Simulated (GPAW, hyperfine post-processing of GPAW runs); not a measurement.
# Ni(OH)2: isotropic lines and sites in a paramagnetic 1H spectrum

Calculated values: DFT, revPBE+U, plane-wave PAW, GPAW setups, collinear spin, scalar-relativistic (GPAW), contact and point-dipole shifts scaled to 330 K with Θ = 0 K (a pure Curie law); spin-only moments, above the ordering temperature.

```
Ni O H
1.0
     6.28818    0.00000    0.00000
     1.57166    2.72644    0.00000
     0.46566    0.24184    6.69998
Ni O H
2 4 4
Direct
  0.05604 0.88817 0.00000
  0.55604 0.88817 0.00000
  0.22984 0.23551 0.84743
  0.72984 0.23551 0.84743
  0.38133 0.54230 0.15260
  0.88133 0.54230 0.15260
  0.23586 0.24600 0.70300
  0.73586 0.24600 0.70300
  0.37870 0.52450 0.29697
  0.87870 0.52450 0.29697
```

1H MAS at 2.35 T (100.1 MHz), 20 kHz, 330 K; contact and dipolar shift alone, no orbital or quadrupolar part; lines under 1.5 % of the strongest are left out. Lines of the NMR spectrum (strongest = 100):

```tsv
position (ppm)	intensity
-337.4	9.1
-137.5	75
62.4	100
262.3	33
462.2	24
662.1	4.2
```

Q: Find the isotropic shifts among the lines and assign them to the H sites.

Sidebands are spaced by 200 ppm (the spinning rate over the resonance of 100.1 MHz). An isotropic line need not be the tallest: it is the area-weighted centre of its own family of sidebands, and the one that stays put when the rate is changed. Isotropic shifts: 62 ppm for atom 7 and the 3 atoms equivalent to it (3 Ni through links of 119° (3)), reduced anisotropy 500 ppm.

Cost of the run (GPAW, SCF, revPBE+U, spin-polarised, NiH2O2, 10 atoms, k-mesh 4×7×3, cutoff 500 eV): 2.9 min of wall time on 4 MPI ranks of Arm Neoverse V1, shared host.

[Logs are printed without paths, hosts, clocks, repeated set-up lines and the standing remarks that a program may print on its own settings, such as how far it seeks lower states.]

[Hosts, paths, dates, database ids (printed as entryN), source tags and the programs' standing remarks are cut or masked in the printed files.]
